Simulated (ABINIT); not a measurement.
# How the form of the self-energy moves the gap of LiBr (P6_3mc)

Wanted: the gap of LiBr (P6_3mc) under several approximations, with cost.

Calculated with ABINIT 10.8.3; LDA and many-body steps on it, plane waves.

**1. The structure**

The structure is hexagonal, space group P6_3mc (No. 186). Conventional cell: a = 4.140 Å, b = 4.140 Å, c = 6.693 Å, α = 90.00°, β = 90.00°, γ = 120.00°. Nearest to Li lie 4 Br at 2.52 to 2.54 Å. Nearest to Br lie 4 Li at 2.52 to 2.54 Å. Farther neighbours and most contacts between anions are not listed.

The cell and positions are those that the Materials Project relaxed with its own functionals (PBE, PBE+U or r2SCAN), kept fixed. This is not the form that LiBr usually takes at ambient conditions.

**2. Empty states on the mesh, 3×3×2 mesh, 93 bands**

This step: ABINIT 10.8.3; DFT, LDA, plane waves, norm-conserving pseudopotentials.

The sums over transitions need many empty states on a uniform mesh; this step solves for them.

File run.abi:

```
acell 3*1.0 Angstrom
rprim 
  4.139870978409 -0.000000000002 0.000000000000
  -2.069935489203 3.585233435693 0.000000000000
  0.000000000000 0.000000000000 6.693291490000
ntypat 2
znucl 3 35
natom 4
typat 1 1 2 2
xred 
  0.666666666667 0.333333333333 0.876875240000
  0.333333333333 0.666666666667 0.376875240000
  0.666666666667 0.333333333333 0.498122760000
  0.333333333333 0.666666666667 0.998122760000
pp_dirpath "pseudos"
pseudos "Li.upf, Br.upf"
ecut 33
ngkpt 3 3 2
nshiftk 1
shiftk 0 0 0
kptopt 1
chksymbreak 0
iscf -2
irdden 1
istwfk *1
nband 93
nbdbuf 8
tolwfr 1e-09
nstep 60
prtvol 0
indata_prefix "in"
outdata_prefix "out"
tmpdata_prefix "tmp"
```

The run is started by

```
$ OMP_NUM_THREADS=1 mpirun -n 4 abinit run.abi > log
```

Numbers of over 12 decimals in the logs are rounded to 6 here.

Output:

```text
.Version 10.8.3 of ABINIT. v10.8.2 released Aug 2026.

 Symmetries : space group P6_3 m c (#186); Bravais hP (primitive hexag.)
[... echo of the input left out ...]
== DATASET  1 ==================================================================
-   mpi_nproc: 4, omp_nthreads: 1 (-1 if OMP is not activated)

--- !DatasetInfo
iteration_state: {dtset: 1, }
dimensions: {natom: 4, nkpt: 6, mband: 93, nsppol: 1, nspinor: 1, nspden: 1, mpw: 6102, }
cutoff_energies: {ecut:  33.0, pawecutdg:  -1.0, }
[...]
1.45472    1.47908    1.48553    1.48553    1.50293    1.50293    1.52872    1.53234
   1.53234    1.54066    1.56435    1.57118    1.57118    1.60430    1.61123    1.63177
   1.63898    1.63898    1.65290    1.65291    1.67197
 prteigrs : prtvol=0 or 1, do not print more k-points.

== END DATASET(S) ==============================================================
================================================================================

 -outvars: echo values of variables after computation  --------
            nband          93
             nkpt           6
          spgroup         186
 [... the other variables as echoed above ...]

 Calculation completed.
```

It took 52 s on 4 MPI ranks of Arm Neoverse N1, shared host; peak memory 0.36 GiB; 3.5 min of CPU time.

Numbers from this step:

```
gap                                                           : 4.634 eV
k of the valence top                                          : 0, 0, 0
k of the conduction bottom                                    : 0, 0, 0
least direct gap                                              : 4.634 eV
k points computed                                             : 6
lowest point of the top converged band, above the valence top : 43.80 eV
```

On this mesh the gap is 4.634 eV.

The density comes from a self-consistent run that is not shown.

**3. Screening, 3×3×2 mesh, 85 bands, screening to 122.5 eV**

The RPA dielectric matrix is built and inverted for each q.

This step: RPA screening on LDA, plane waves, norm-conserving pseudopotentials.

run.abi: that of step 2 with these lines changed.

```diff
@@ -22,10 +22,11 @@
 chksymbreak 0
-iscf -2
-irdden 1
 istwfk *1
-nband 93
-nbdbuf 8
-tolwfr 1e-09
-nstep 60
-prtvol 0
+occopt 1
+irdwfk 1
+optdriver 3
+nband 85
+ecuteps 4.5
+inclvkb 2
+awtr 1
+symchi 1
 indata_prefix "in"
```

Output:

```text
.Version 10.8.3 of ABINIT. v10.8.2 released Aug 2026.

 Symmetries : space group P6_3 m c (#186); Bravais hP (primitive hexag.)
[... echo of the input left out ...]
== DATASET  1 ==================================================================
-   mpi_nproc: 4, omp_nthreads: 1 (-1 if OMP is not activated)

--- !DatasetInfo
iteration_state: {dtset: 1, }
dimensions: {natom: 4, nkpt: 6, mband: 85, nsppol: 1, nspinor: 1, nspden: 1, mpw: 6102, }
cutoff_energies: {ecut:  33.0, pawecutdg:  -1.0, }
electrons: {nelect:   2.00000000E+01, charge:   0.00000000E+00, occopt:   1.00000000E+00, tsmear:   1.00000000E-02, }

 SCREENING: Calculation of the susceptibility and dielectric matrices

 Based on a program developped by R.W. Godby, V. Olevano, G. Onida, and L. Reining.
 Incorporated in ABINIT by V. Olevano, G.-M. Rignanese, and M. Torrent.
.Using double precision arithmetic ; gwpc =  8

[... cell and pseudopotentials left out ...]
--------------------------------------------------------------------------------

 ==== K-mesh for the wavefunctions ====
 Number of points in the irreducible wedge :     6
[... list of points left out ...]
 Together with 12 symmetry operations and time-reversal symmetry
 yields    18 points in the full Brillouin Zone.

 ==== Q-mesh for the screening function ====
 Number of points in the irreducible wedge :     6
[... list of points left out ...]
 Together with 12 symmetry operations and time-reversal symmetry
 yields    18 points in the full Brillouin Zone.

 setmesh: FFT mesh size selected  =    25x   25x   48
          total number of points  =        30000

 vcoul_init : cutoff-mode = AUXILIARY_FUNCTION
 q-points for optical limit:   1
     1)      0.000010    0.000020    0.000030

- screening: taking advantage of time-reversal symmetry
- Maximum band index for partially occupied states nbvw = 10
- Remaining bands to be divided among processors   nbcw = 75
- Number of bands treated by each node ~18

 Number of electrons calculated from density =   20.0000; Expected =   20.0000
 average of density, n =  0.029832
 r_s =    2.0002
 omega_plasma =   16.6610 [eV]

 calculating chi0 at frequencies [eV] :
  1    0.000000E+00    0.000000E+00
  2    0.000000E+00    1.666097E+01

--------------------------------------------------------------------------------
  q-point number  1        q = ( 0.000000, 0.000000, 0.000000) [r.l.u.]
--------------------------------------------------------------------------------
[... chi0 elements left out ...]
 For q-point:  0.000010 0.000020 0.000030
  dielectric constant =   2.8131
  dielectric constant without local fields =   3.3655

  Average fulfillment of the sum rule on Im[epsilon] for q-point    1 :     72.32  [%]
[... wings left out ...]
  q-point number  2        q = ( 0.333333, 0.000000, 0.000000) [r.l.u.]
--------------------------------------------------------------------------------
[... chi0 elements left out ...]
  Average fulfillment of the sum rule on Im[epsilon] for q-point    2 :     78.01  [%]

 [... 4 further q-points ...]
```

Elapsed: 21 s, on 4 MPI ranks; peak memory 0.83 GiB; 83 s of CPU time.

This step gave:

- ε∞ with local fields, on this mesh, along the program's q direction: 2.813
- the same without local fields: 3.365
- plasma frequency: 16.66 eV
- plane waves in the screening matrix: 313

Local fields lower ε∞ by 16 %. On a Γ-centred mesh this coarse the value itself is usually too large, while a short band sum pulls it down.

**4. G0W0, Godby-Needs plasmon pole**

The self-energy is evaluated for the states that the input lists, and the levels follow from it, in one-shot runs by the linearised quasiparticle equation.

This step: G0W0 on LDA, plane waves, norm-conserving pseudopotentials.

run.abi: that of step 3 with these lines changed.

```diff
@@ -25,8 +25,15 @@
 irdwfk 1
-optdriver 3
+optdriver 4
 nband 85
+gwcalctyp 0
+ecutsigx 33
+symsigma 1
+nkptgw 1
+kptgw 
+  0.0000000000 0.0000000000 0.0000000000
+bdgw 
+  8 12
 ecuteps 4.5
-inclvkb 2
-awtr 1
-symchi 1
+irdscr 1
+ppmodel 1
 indata_prefix "in"
```

Output:

```text
.Version 10.8.3 of ABINIT. v10.8.2 released Aug 2026.

 Symmetries : space group P6_3 m c (#186); Bravais hP (primitive hexag.)
[... echo of the input left out ...]
== DATASET  1 ==================================================================
-   mpi_nproc: 4, omp_nthreads: 1 (-1 if OMP is not activated)

--- !DatasetInfo
iteration_state: {dtset: 1, }
dimensions: {natom: 4, nkpt: 6, mband: 85, nsppol: 1, nspinor: 1, nspden: 1, mpw: 6102, }
cutoff_energies: {ecut:  33.0, pawecutdg:  -1.0, }
electrons: {nelect:   2.00000000E+01, charge:   0.00000000E+00, occopt:   1.00000000E+00, tsmear:   1.00000000E-02, }

 SIGMA: Calculation of the GW corrections

 Based on a program developped by R.W. Godby, V. Olevano, G. Onida, and L. Reining.
 Incorporated in ABINIT by V. Olevano, G.-M. Rignanese, and M. Torrent.
.Using double precision arithmetic ; gwpc =  8

[... cell and pseudopotentials left out ...]
--------------------------------------------------------------------------------

 ==== K-mesh for the wavefunctions ====
 Number of points in the irreducible wedge :     6
[... list of points left out ...]
 Together with 12 symmetry operations and time-reversal symmetry
 yields    18 points in the full Brillouin Zone.

 ==== Q-mesh for screening function ====
 Number of points in the irreducible wedge :     6
[... list of points left out ...]
 Together with 12 symmetry operations and time-reversal symmetry
 yields    18 points in the full Brillouin Zone.

 vcoul_init : cutoff-mode = AUXILIARY_FUNCTION
 q-points for optical limit:   1
     1)      0.000010    0.000020    0.000030
 setmesh: FFT mesh size selected  =    36x   36x   72
          total number of points  =        93312

 Number of electrons calculated from density =   20.0000; Expected =   20.0000
 average of density, n =  0.029832
 r_s =    2.0002
 omega_plasma =   16.6610 [eV]

 === KS Band Gaps ===
  >>>> For spin  1
   Minimum direct gap =   4.6339 [eV], located at k-point      :   0.0000  0.0000  0.0000
   Fundamental gap    =   4.6339 [eV], Top of valence bands at :   0.0000  0.0000  0.0000
                                       Bottom of conduction at :   0.0000  0.0000  0.0000
 SIGMA fundamental parameters:
 PLASMON POLE MODEL  1
 number of plane-waves for SigmaX                 6039
 number of plane-waves for SigmaC and W            313
 number of plane-waves for wavefunctions          6039
 number of bands                                    85
 number of independent spin polarizations            1
 number of spinorial components                      1
 number of k-points in IBZ                           6
 number of q-points in IBZ                           6
 number of symmetry operations                      12
 number of k-points in BZ                           18
 number of q-points in BZ                           18
 number of frequencies for dSigma/dE                 9
 frequency step for dSigma/dE [eV]                0.25
 number of omega for Sigma on real axis              0
 max omega for Sigma on real axis  [eV]           0.00
 zcut for avoiding poles [eV]                     0.10

 EPSILON^-1 parameters (SCR file):
 dimension of the eps^-1 matrix on file            313
 dimension of the eps^-1 matrix used               313
 number of plane-waves for wavefunctions          6039
 number of bands                                    85
 number of q-points in IBZ                           6
 number of frequencies                               2
 number of real frequencies                          1
 number of imag frequencies                          1

 matrix elements of self-energy operator (all in [eV])

 Perturbative Calculation

--- !SelfEnergy_ee
iteration_state: {dtset: 1, }
kpoint     : [   0.000,    0.000,    0.000, ]
spin       : 1
KS_gap     :    4.634
QP_gap     :    7.072
Delta_QP_KS:    2.438
data: !SigmaeeData |
     Band     E0 <VxcDFT>   SigX SigC(E0)      Z dSigC/dE  Sig(E)    E-E0       E
        8  -1.089 -12.919 -16.584   2.080   0.813  -0.230 -14.208  -1.288  -2.377
        9  -1.089 -12.919 -16.584   2.080   0.813  -0.230 -14.208  -1.288  -2.377
       10  -1.047 -12.934 -16.521   2.043   0.814  -0.229 -14.191  -1.257  -2.304
       11   3.587  -7.533  -3.325  -2.822   0.852  -0.173  -6.352   1.181   4.768
       12   5.619  -8.015  -3.455  -2.941   0.847  -0.180  -6.643   1.372   6.991

== END DATASET(S) ==============================================================
================================================================================

 -outvars: echo values of variables after computation  --------
           etotal      0.0000000000E+00
            nband          85
             nkpt           6
          spgroup         186
 [... the other variables as echoed above ...]

 Calculation completed.
```

Elapsed: 8.9 s, on 4 MPI ranks; peak memory 0.7 GiB; 35 s of CPU time.

This step gave:

```yaml
g0w0_gap_on_the_points_computed: 7.072 eV
starting_gap_on_the_mesh: 4.634 eV
k_of_the_valence_top: 0, 0, 0
k_of_the_conduction_bottom: 0, 0, 0
z_at_the_valence_top: 0.814
z_at_the_conduction_bottom: 0.852
least_direct_g0w0_gap_on_the_computed_points: 7.072 eV
```

The gap on the mesh goes from 4.63 eV to 7.07 eV, a correction of +2.44 eV.

**5. G0W0, Hybertsen-Louie plasmon pole**

run.abi: that of step 4 with these lines changed.

```diff
@@ -37,3 +37,3 @@
 irdscr 1
-ppmodel 1
+ppmodel 2
 indata_prefix "in"
```

Output:

```text
.Version 10.8.3 of ABINIT. v10.8.2 released Aug 2026.

 Symmetries : space group P6_3 m c (#186); Bravais hP (primitive hexag.)
[... echo of the input left out ...]
== DATASET  1 ==================================================================
-   mpi_nproc: 4, omp_nthreads: 1 (-1 if OMP is not activated)

--- !DatasetInfo
iteration_state: {dtset: 1, }
dimensions: {natom: 4, nkpt: 6, mband: 85, nsppol: 1, nspinor: 1, nspden: 1, mpw: 6102, }
cutoff_energies: {ecut:  33.0, pawecutdg:  -1.0, }
electrons: {nelect:   2.00000000E+01, charge:   0.00000000E+00, occopt:   1.00000000E+00, tsmear:   1.00000000E-02, }

 SIGMA: Calculation of the GW corrections

 Based on a program developped by R.W. Godby, V. Olevano, G. Onida, and L. Reining.
 Incorporated in ABINIT by V. Olevano, G.-M. Rignanese, and M. Torrent.
.Using double precision arithmetic ; gwpc =  8

[... cell and pseudopotentials left out ...]
--------------------------------------------------------------------------------

 ==== K-mesh for the wavefunctions ====
 Number of points in the irreducible wedge :     6
[... list of points left out ...]
 Together with 12 symmetry operations and time-reversal symmetry
 yields    18 points in the full Brillouin Zone.

 ==== Q-mesh for screening function ====
 Number of points in the irreducible wedge :     6
[... list of points left out ...]
 Together with 12 symmetry operations and time-reversal symmetry
 yields    18 points in the full Brillouin Zone.

 vcoul_init : cutoff-mode = AUXILIARY_FUNCTION
 q-points for optical limit:   1
     1)      0.000010    0.000020    0.000030
 setmesh: FFT mesh size selected  =    36x   36x   72
          total number of points  =        93312

 Number of electrons calculated from density =   20.0000; Expected =   20.0000
[...]
number of q-points in IBZ                           6
 number of symmetry operations                      12
 number of k-points in BZ                           18
 number of q-points in BZ                           18
 number of frequencies for dSigma/dE                 9
 frequency step for dSigma/dE [eV]                0.25
 number of omega for Sigma on real axis              0
 max omega for Sigma on real axis  [eV]           0.00
 zcut for avoiding poles [eV]                     0.10

 EPSILON^-1 parameters (SCR file):
 dimension of the eps^-1 matrix on file            313
 dimension of the eps^-1 matrix used               313
 number of plane-waves for wavefunctions          6039
 number of bands                                    85
 number of q-points in IBZ                           6
 number of frequencies                               2
 number of real frequencies                          1
 number of imag frequencies                          1

 matrix elements of self-energy operator (all in [eV])

 Perturbative Calculation

--- !SelfEnergy_ee
iteration_state: {dtset: 1, }
kpoint     : [   0.000,    0.000,    0.000, ]
spin       : 1
KS_gap     :    4.634
QP_gap     :    7.192
Delta_QP_KS:    2.558
data: !SigmaeeData |
     Band     E0 <VxcDFT>   SigX SigC(E0)      Z dSigC/dE  Sig(E)    E-E0       E
        8  -1.089 -12.919 -16.584   1.854   0.846  -0.182 -14.451  -1.532  -2.621
        9  -1.089 -12.919 -16.584   1.854   0.846  -0.182 -14.451  -1.532  -2.621
       10  -1.047 -12.934 -16.521   1.845   0.846  -0.182 -14.408  -1.474  -2.521
       11   3.587  -7.533  -3.325  -2.972   0.877  -0.141  -6.449   1.084   4.671
       12   5.619  -8.015  -3.455  -3.083   0.874  -0.144  -6.724   1.290   6.910

== END DATASET(S) ==============================================================
================================================================================

 -outvars: echo values of variables after computation  --------
           etotal      0.0000000000E+00
            nband          85
             nkpt           6
          spgroup         186
 [... the other variables as echoed above ...]

 Calculation completed.
```

Elapsed: 8.7 s, on 4 MPI ranks; peak memory 0.67 GiB; 35 s of CPU time.

This step gave:

- G0W0 gap on the points computed: 7.192 eV
- starting gap on the mesh: 4.634 eV
- k of the valence top: 0, 0, 0
- k of the conduction bottom: 0, 0, 0
- Z at the valence top: 0.846
- Z at the conduction bottom: 0.877
- least direct G0W0 gap on the computed points: 7.192 eV

Against G0W0 in ABINIT (3×3×2 mesh, 85 bands, screening to 122.5 eV, Godby-Needs plasmon pole), the gap moves by +0.120 eV.

**6. G0W0, von der Linden-Horsch plasmon pole**

run.abi: that of step 5 with these lines changed.

```diff
@@ -37,3 +37,3 @@
 irdscr 1
-ppmodel 2
+ppmodel 3
 indata_prefix "in"
```

Output:

```text
.Version 10.8.3 of ABINIT. v10.8.2 released Aug 2026.

 Symmetries : space group P6_3 m c (#186); Bravais hP (primitive hexag.)
[... echo of the input left out ...]
== DATASET  1 ==================================================================
-   mpi_nproc: 4, omp_nthreads: 1 (-1 if OMP is not activated)

--- !DatasetInfo
iteration_state: {dtset: 1, }
dimensions: {natom: 4, nkpt: 6, mband: 85, nsppol: 1, nspinor: 1, nspden: 1, mpw: 6102, }
cutoff_energies: {ecut:  33.0, pawecutdg:  -1.0, }
[...]
10  -1.047 -12.934 -16.521   1.842   0.859  -0.164 -14.433  -1.499  -2.546
       11   3.587  -7.533  -3.325  -3.058   0.891  -0.123  -6.508   1.024   4.611
       12   5.619  -8.015  -3.455  -3.162   0.889  -0.125  -6.773   1.242   6.861

== END DATASET(S) ==============================================================
================================================================================

 -outvars: echo values of variables after computation  --------
           etotal      0.0000000000E+00
            nband          85
             nkpt           6
          spgroup         186
 [... the other variables as echoed above ...]

 Calculation completed.
```

The job ended after 7.1 s (4 MPI ranks; peak memory 0.65 GiB).

Numbers from this step:

| Quantity | Value |
| --- | --- |
| G0W0 gap on the points computed | 7.157 eV |
| starting gap on the mesh | 4.634 eV |
| k of the valence top | 0, 0, 0 |
| k of the conduction bottom | 0, 0, 0 |
| least direct G0W0 gap on the computed points | 7.157 eV |

Against G0W0 in ABINIT (3×3×2 mesh, 85 bands, screening to 122.5 eV, Godby-Needs plasmon pole), the gap moves by +0.085 eV.

**7. G0W0, Engel-Farid plasmon pole**

run.abi: that of step 6 with these lines changed.

```diff
@@ -37,3 +37,3 @@
 irdscr 1
-ppmodel 3
+ppmodel 4
 indata_prefix "in"
```

Output:

```text
.Version 10.8.3 of ABINIT. v10.8.2 released Aug 2026.

 Symmetries : space group P6_3 m c (#186); Bravais hP (primitive hexag.)
[... echo of the input left out ...]
== DATASET  1 ==================================================================
-   mpi_nproc: 4, omp_nthreads: 1 (-1 if OMP is not activated)

--- !DatasetInfo
iteration_state: {dtset: 1, }
dimensions: {natom: 4, nkpt: 6, mband: 85, nsppol: 1, nspinor: 1, nspden: 1, mpw: 6102, }
cutoff_energies: {ecut:  33.0, pawecutdg:  -1.0, }
[...]
10  -1.047 -12.934 -16.521   1.914   0.822  -0.216 -14.310  -1.376  -2.423
       11   3.587  -7.533  -3.325  -2.914   0.860  -0.163  -6.420   1.113   4.700
       12   5.619  -8.015  -3.455  -3.018   0.856  -0.169  -6.695   1.319   6.939

== END DATASET(S) ==============================================================
================================================================================

 -outvars: echo values of variables after computation  --------
           etotal      0.0000000000E+00
            nband          85
             nkpt           6
          spgroup         186
 [... the other variables as echoed above ...]

 Calculation completed.
```

The job ended after 6.8 s (4 MPI ranks; peak memory 0.65 GiB; 27 s of CPU time).

Numbers from this step:

```yaml
g0w0_gap_on_the_points_computed: 7.123 eV
starting_gap_on_the_mesh: 4.634 eV
k_of_the_valence_top: 0, 0, 0
k_of_the_conduction_bottom: 0, 0, 0
least_direct_g0w0_gap_on_the_computed_points: 7.123 eV
```

Against G0W0 in ABINIT (3×3×2 mesh, 85 bands, screening to 122.5 eV, Godby-Needs plasmon pole), the gap moves by +0.051 eV.

(Part 1 of 2 ends here.)

[Paths, hosts, dates, memory and timing lines, banners, echoed tables and standing remarks are left out of the program output.]

[Logs are printed without paths, hosts, clocks, repeated set-up lines and the standing remarks that a program may print on its own settings, such as how far it seeks lower states.]

[Runs of the session that timed out or met a known fault of the program may be left out.]

[Hosts, paths, dates, database ids (printed as entryN), source tags and the programs' standing remarks are cut or masked in the printed files.]

[G0W0 gaps are taken among the corrected bands and points alone; a level outside them can change the order at an edge.]

[Where the unnamed code stands beside ABINIT at settings called matched, ABINIT's density can come from a denser mesh and the files from another edition; pairs whose starting gaps differed by over 0.03 eV were left out, so agreement reads better than it is.]
